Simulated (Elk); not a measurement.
# CsBr (Pm-3m): optical spectra by all-electron TDDFT kernels and BSE

Aim: the absorption spectrum of CsBr (Pm-3m) from independent particles, RPA, two TDDFT kernels and the Bethe-Salpeter equation.

Method: PBE with a scissors shift, linear response and BSE, all-electron APW+lo, in Elk 11.2.3 (patched build).

Report form: the programs' logs are mostly left out.

The database entry behind the starting cell differs from later determinations by our own check (0.1 to 0.3 % short, probably kX units), so it need not match the best structure at ambient conditions.

### Step 1. Starting point

Symmetry: Pm-3m, No. 221, cubic system. The conventional cell has a = 4.286 Å, b = 4.286 Å, c = 4.286 Å, α = 90.00°, β = 90.00°, γ = 90.00°. Cs has 8 Br at 3.71 Å nearest. Nearest to Br lie 8 Cs at 3.71 Å. Farther neighbours and most contacts between anions are not listed.

The cell and positions come from the Crystallography Open Database and are kept as given unless a step says otherwise. Spin-orbit coupling is left out unless a step names it.

### Step 2. Ground state

File elk.in:

```
tasks
  0

xctype
  20

rgkmax
  8.5

gmaxvr
  18.0

lmaxapw
  10

lmaxo
  8

nxlo
  2

lorbcnd
  .true.

autolinengy
  .true.

tshift
  .false.

ngridk
  6 6 6

swidth
  0.0005

maxscl
  80

sppath
  './'

avec
  8.0993661701 0.0000000000 0.0000000000
  0.0000000000 8.0993661701 0.0000000000
  0.0000000000 0.0000000000 8.0993661701

atoms
  2
  'Cs.in'
  1
  0.0000000000 0.0000000000 0.0000000000
  'Br.in'
  1
  0.5000000000 0.5000000000 0.5000000000
```

Command:

```bash
OMP_NUM_THREADS=4 elk > log
```

Run time: 18 s. Hardware: 4 threads of Arm Neoverse V1, shared host; peak memory 0.24 GiB; 51 s of CPU time.

Gap 4.53 eV, least direct gap 4.53 eV on this mesh.

### Step 3. TB09 potential

The TB09 potential is fitted to give wider gaps than a GGA at the cost of a density functional; the difference of the two least direct gaps sets the scissors shift.

Changes to elk.in since step 2:

```diff
@@ -4,3 +4,3 @@
 xctype
-  20
+  100 208 12
 
@@ -18,9 +18,3 @@
 
-nxlo
-  2
-
 lorbcnd
-  .true.
-
-autolinengy
   .true.
@@ -37,3 +31,12 @@
 maxscl
-  80
+  35
+
+mixtype
+  3
+
+epspot
+  1.e-5
+
+epsengy
+  1.0
```

Command:

```bash
OMP_NUM_THREADS=4 elk > log
```

Run time: 79 s. Hardware: 4 threads; peak memory 0.3 GiB.

Gap 6.15 eV, least direct gap 6.15 eV on this mesh. The potential's own target was not met, but the gap had settled. The shift taken is 1.612 eV.

### Step 4. Shifted mesh for spectra

Spectra converge faster on a mesh shifted off the symmetry points, so the states are solved again there.

Changes to elk.in since step 3:

```diff
@@ -4,3 +4,3 @@
 xctype
-  100 208 12
+  20
 
@@ -18,3 +18,9 @@
 
+nxlo
+  2
+
 lorbcnd
+  .true.
+
+autolinengy
   .true.
@@ -25,3 +31,3 @@
 ngridk
-  6 6 6
+  2 2 2
 
@@ -31,12 +37,9 @@
 maxscl
-  35
+  80
 
-mixtype
-  3
+vkloff
+  0.05 0.15 0.25
 
-epspot
-  1.e-5
-
-epsengy
-  1.0
+nempty
+  10
```

Command:

```bash
OMP_NUM_THREADS=4 elk > log
```

Run time: 12 s. Hardware: 4 threads; peak memory 0.24 GiB.

Gap 5.07 eV, least direct gap 5.07 eV on this mesh.

### Step 5. Independent particles

The simplest spectrum: a sum over transitions, no local fields.

Changes to elk.in since step 4:

```diff
@@ -1,3 +1,4 @@
 tasks
-  0
+  120
+  121
 
@@ -33,8 +34,2 @@
 
-swidth
-  0.0005
-
-maxscl
-  80
-
 vkloff
@@ -44,2 +39,20 @@
   10
+
+swidth
+  0.00551
+
+scissor
+  0.05925
+
+gmaxrf
+  2.5
+
+wplot
+  302 100 0
+  0.0 0.5567
+
+optcomp
+  1 1
+  2 2
+  3 3
```

Command:

```bash
OMP_NUM_THREADS=4 elk > log
```

The job ended after 1.6 s (4 threads; peak memory 0.17 GiB; 5.2 s of CPU time).

ε(0) = 3.11, tallest peak 5.67 at 7.57 eV.

### Step 6. RPA with local fields

Local fields come in through the Hartree kernel.

Changes to elk.in since step 5:

```diff
@@ -1,4 +1,3 @@
 tasks
-  120
-  121
+  320
 
@@ -47,3 +46,3 @@
 gmaxrf
-  2.5
+  1.5
 
@@ -57,2 +56,5 @@
   3 3
+
+fxctype
+  1
```

Command:

```bash
OMP_NUM_THREADS=4 elk > log
```

Run time: 2.3 s. Hardware: 4 threads; peak memory 0.18 GiB; 7.7 s of CPU time.

ε(0) = 2.70, tallest peak 4.08 at 7.93 eV.

### Step 7. Bootstrap kernel

The bootstrap kernel is long-ranged and tied to the screening, and can bind an exciton.

Changes to elk.in since step 6:

```diff
@@ -58,3 +58,3 @@
 fxctype
-  1
+  210
```

Command:

```bash
OMP_NUM_THREADS=4 elk > log
```

Elapsed: 2.6 s, on 4 threads; peak memory 0.18 GiB.

ε(0) = 3.15, tallest peak 8.95 at 6.57 eV.

### Step 8. Adiabatic LDA kernel

A local kernel lacks the 1/q² term that binds excitons in a solid.

Changes to elk.in since step 7:

```diff
@@ -58,3 +58,3 @@
 fxctype
-  210
+  3
```

Command:

```bash
OMP_NUM_THREADS=4 elk > log
```

Run time: 6 s. Hardware: 4 threads; peak memory 0.18 GiB; 11 s of CPU time.

ε(0) = 2.85, tallest peak 4.57 at 7.57 eV.

### Step 9. Inverse dielectric matrix

The static inverse dielectric matrix screens the electron-hole attraction in the next steps.

Changes to elk.in since step 8:

```diff
@@ -1,3 +1,3 @@
 tasks
-  320
+  180
 
@@ -46,3 +46,3 @@
 gmaxrf
-  1.5
+  2.5
 
@@ -56,5 +56,2 @@
   3 3
-
-fxctype
-  3
```

Command:

```bash
OMP_NUM_THREADS=4 elk > log
```

Elapsed: 13 s, on 4 threads; peak memory 0.19 GiB.

### Step 10. BSE

Light makes an electron and a hole together. The Bethe-Salpeter equation adds their screened attraction and their exchange, in a window of bands around the gap.

Changes to elk.in since step 9:

```diff
@@ -1,3 +1,5 @@
 tasks
-  180
+  185
+  186
+  187
 
@@ -57,2 +59,8 @@
 
+nvbse
+  3
+
+ncbse
+  3
+
 sppath
```

Command:

```bash
OMP_NUM_THREADS=4 elk > log
```

Run time: 3.1 s. Hardware: 4 threads; peak memory 0.19 GiB; 11 s of CPU time.

ε(0) = 2.24, tallest peak 8.17 at 5.07 eV; lowest state 5.052 eV.

The ε₂, BSE has structure finer than the step of the table below, so its rows give means over 0.5 eV, whole bins alone (the curve runs from 0 to 15.1 eV). Peaks (eV: height): 5.07: 8.17, 6.52: 4.23, 8.18: 2.35.

Broadening 0.15 eV; scissors 1.61 eV from TB09; shifted mesh; transition window only; mean of xx, yy and zz. Limits: finite bands, cutoff and mesh; coarse k mesh; exciton not shown settled in the k mesh. Table of ε₂, BSE by photon energy; means over each step:

```csv
photon energy (eV),"ε₂, BSE"
0.5,0.00564
1.0,0.0119
1.5,0.0194
2.0,0.0294
2.5,0.0442
3.0,0.0684
3.5,0.115
4.0,0.230
4.5,0.747
5.0,5.28
5.5,3.28
6.0,3.12
6.5,3.55
7.0,1.20
7.5,1.38
8.0,1.87
8.5,0.994
9.0,0.548
9.5,0.329
10.0,0.179
10.5,0.0553
11.0,0.0346
11.5,0.0251
12.0,0.0193
12.5,0.0154
13.0,0.0127
13.5,0.0106
14.0,0.00896
14.5,0.00769
```

### Step 11. BSE, triplet (no exchange term)

Changes to elk.in since step 10:

```diff
@@ -65,2 +65,5 @@
 
+hxbse
+  .false.
+
 sppath
```

Command:

```bash
OMP_NUM_THREADS=4 elk > log
```

It took 2.8 s on 4 threads; peak memory 0.18 GiB.

The lowest triplet lies at 4.894 eV; without spin-orbit coupling triplets are dark, so no spectrum is read.

### Step 12. BSE, no direct term

Changes to elk.in since step 11:

```diff
@@ -65,3 +65,3 @@
 
-hxbse
+hdbse
   .false.
```

Command:

```bash
OMP_NUM_THREADS=4 elk > log
```

The job ended after 2.2 s (4 threads; peak memory 0.19 GiB; 7.8 s of CPU time).

ε(0) = 1.90, tallest peak 5.16 at 8.03 eV; lowest state 6.735 eV.

### Step 13. BSE, fewer transitions

Changes to elk.in since step 12:

```diff
@@ -60,9 +60,6 @@
 nvbse
-  3
+  2
 
 ncbse
-  3
-
-hdbse
-  .false.
+  2
```

Command:

```bash
OMP_NUM_THREADS=4 elk > log
```

The job ended after 2.8 s (4 threads; peak memory 0.18 GiB; 10 s of CPU time).

ε(0) = 1.81, tallest peak 6.83 at 5.12 eV; lowest state 5.116 eV.

### Step 14. BSE, beyond Tamm-Dancoff

Changes to elk.in since step 13:

```diff
@@ -60,6 +60,9 @@
 nvbse
-  2
+  3
 
 ncbse
-  2
+  3
+
+bsefull
+  .true.
```

Command:

```bash
OMP_NUM_THREADS=4 elk > log
```

Run time: 3.7 s. Hardware: 4 threads; peak memory 0.19 GiB; 14 s of CPU time.

ε(0) = 2.24, tallest peak 8.21 at 5.07 eV; lowest state 5.051 eV.

### Step 15. BSE, another G cutoff than the screening file's

Changes to elk.in since step 14:

```diff
@@ -48,3 +48,3 @@
 gmaxrf
-  2.5
+  3.5
 
@@ -64,5 +64,2 @@
   3
-
-bsefull
-  .true.
```

Command:

```bash
OMP_NUM_THREADS=4 elk > log
```

It took 1.2 s on 4 threads; peak memory 0.2 GiB.

The run stopped with an error after 1.2 s.

The program's words: Error(getcfgq): differing ng for q-point 1 in file EPSINV.OUT

The fault put into this input: another G cutoff than the screening file's.

### Step 16. The spectra together

All on the shifted 2×2×2 mesh, broadened by 0.15 eV. Times are wall times on 4 threads of Arm Neoverse V1, shared host, good to a factor of about two. BSE times leave out the screening step.

| level | ε(0) | tallest peak (eV) | height | lowest state (eV) | binding (eV) | time |
| --- | --- | --- | --- | --- | --- | --- |
| independent particles | 3.11 | 7.57 | 5.67 | - | - | 1.6 s |
| RPA with local fields | 2.70 | 7.93 | 4.08 | - | - | 2.3 s |
| bootstrap kernel | 3.15 | 6.57 | 8.95 | - | - | 2.6 s |
| adiabatic LDA kernel | 2.85 | 7.57 | 4.57 | - | - | 6 s |
| BSE | 2.24 | 5.07 | 8.17 | 5.052 | 1.633 | 3.1 s |
| BSE, triplet (no exchange term) | - | - | - | 4.894 | 1.791 | 2.8 s |
| BSE, no direct term | 1.90 | 8.03 | 5.16 | 6.735 | -0.050 | 2.2 s |
| BSE, fewer transitions | 1.81 | 5.12 | 6.83 | 5.116 | 1.569 | 2.8 s |
| BSE, beyond Tamm-Dancoff | 2.24 | 5.07 | 8.21 | 5.051 | 1.634 | 3.7 s |

### Step 17. What came out

```
PBE gap               : 4.53 eV
TB09 gap              : 6.15 eV (loop not fully converged; the shift rests on it)
lowest exciton, BSE   : 5.05 eV (not settled in the k mesh)
kernel nearest to BSE : bootstrap kernel
```

In words: Judged by the weight under ε₂ up to 1 eV above the direct gap, bootstrap kernel comes nearest to BSE (88 % of it); the others hold 52 % (independent particles), 43 % (adiabatic LDA kernel) and 39 % (RPA with local fields). BSE puts the lowest exciton at 5.05 eV, 1.63 eV under the least direct gap on this mesh; one mesh cell's Coulomb term is 1.77 eV, so the binding is not shown settled. Local fields lower ε(0) from 3.11 to 2.70. BSE gives 2.24 from its narrow window of bands, against 1.90 without the direct term. The variant «triplet (no exchange term)» moves the lowest state by −0.158 eV. The variant «no direct term» moves the lowest state by +1.682 eV. The variant «fewer transitions» moves the lowest state by +0.064 eV. The variant «beyond Tamm-Dancoff» moves the lowest state by −0.002 eV. The mesh is coarse, so peak shapes are jagged and only trends between levels carry over. The shifted mesh breaks the symmetry, so axes that should agree can differ.

[Paths, hosts, dates, memory and timing lines, banners, echoed tables and standing remarks are left out of the program output.]

[Logs are printed without paths, hosts, clocks, repeated set-up lines and the standing remarks that a program may print on its own settings, such as how far it seeks lower states.]

[Runs of the session that timed out or met a known fault of the program may be left out.]

[Hosts, paths, dates, database ids (printed as entryN), source tags and the programs' standing remarks are cut or masked in the printed files.]
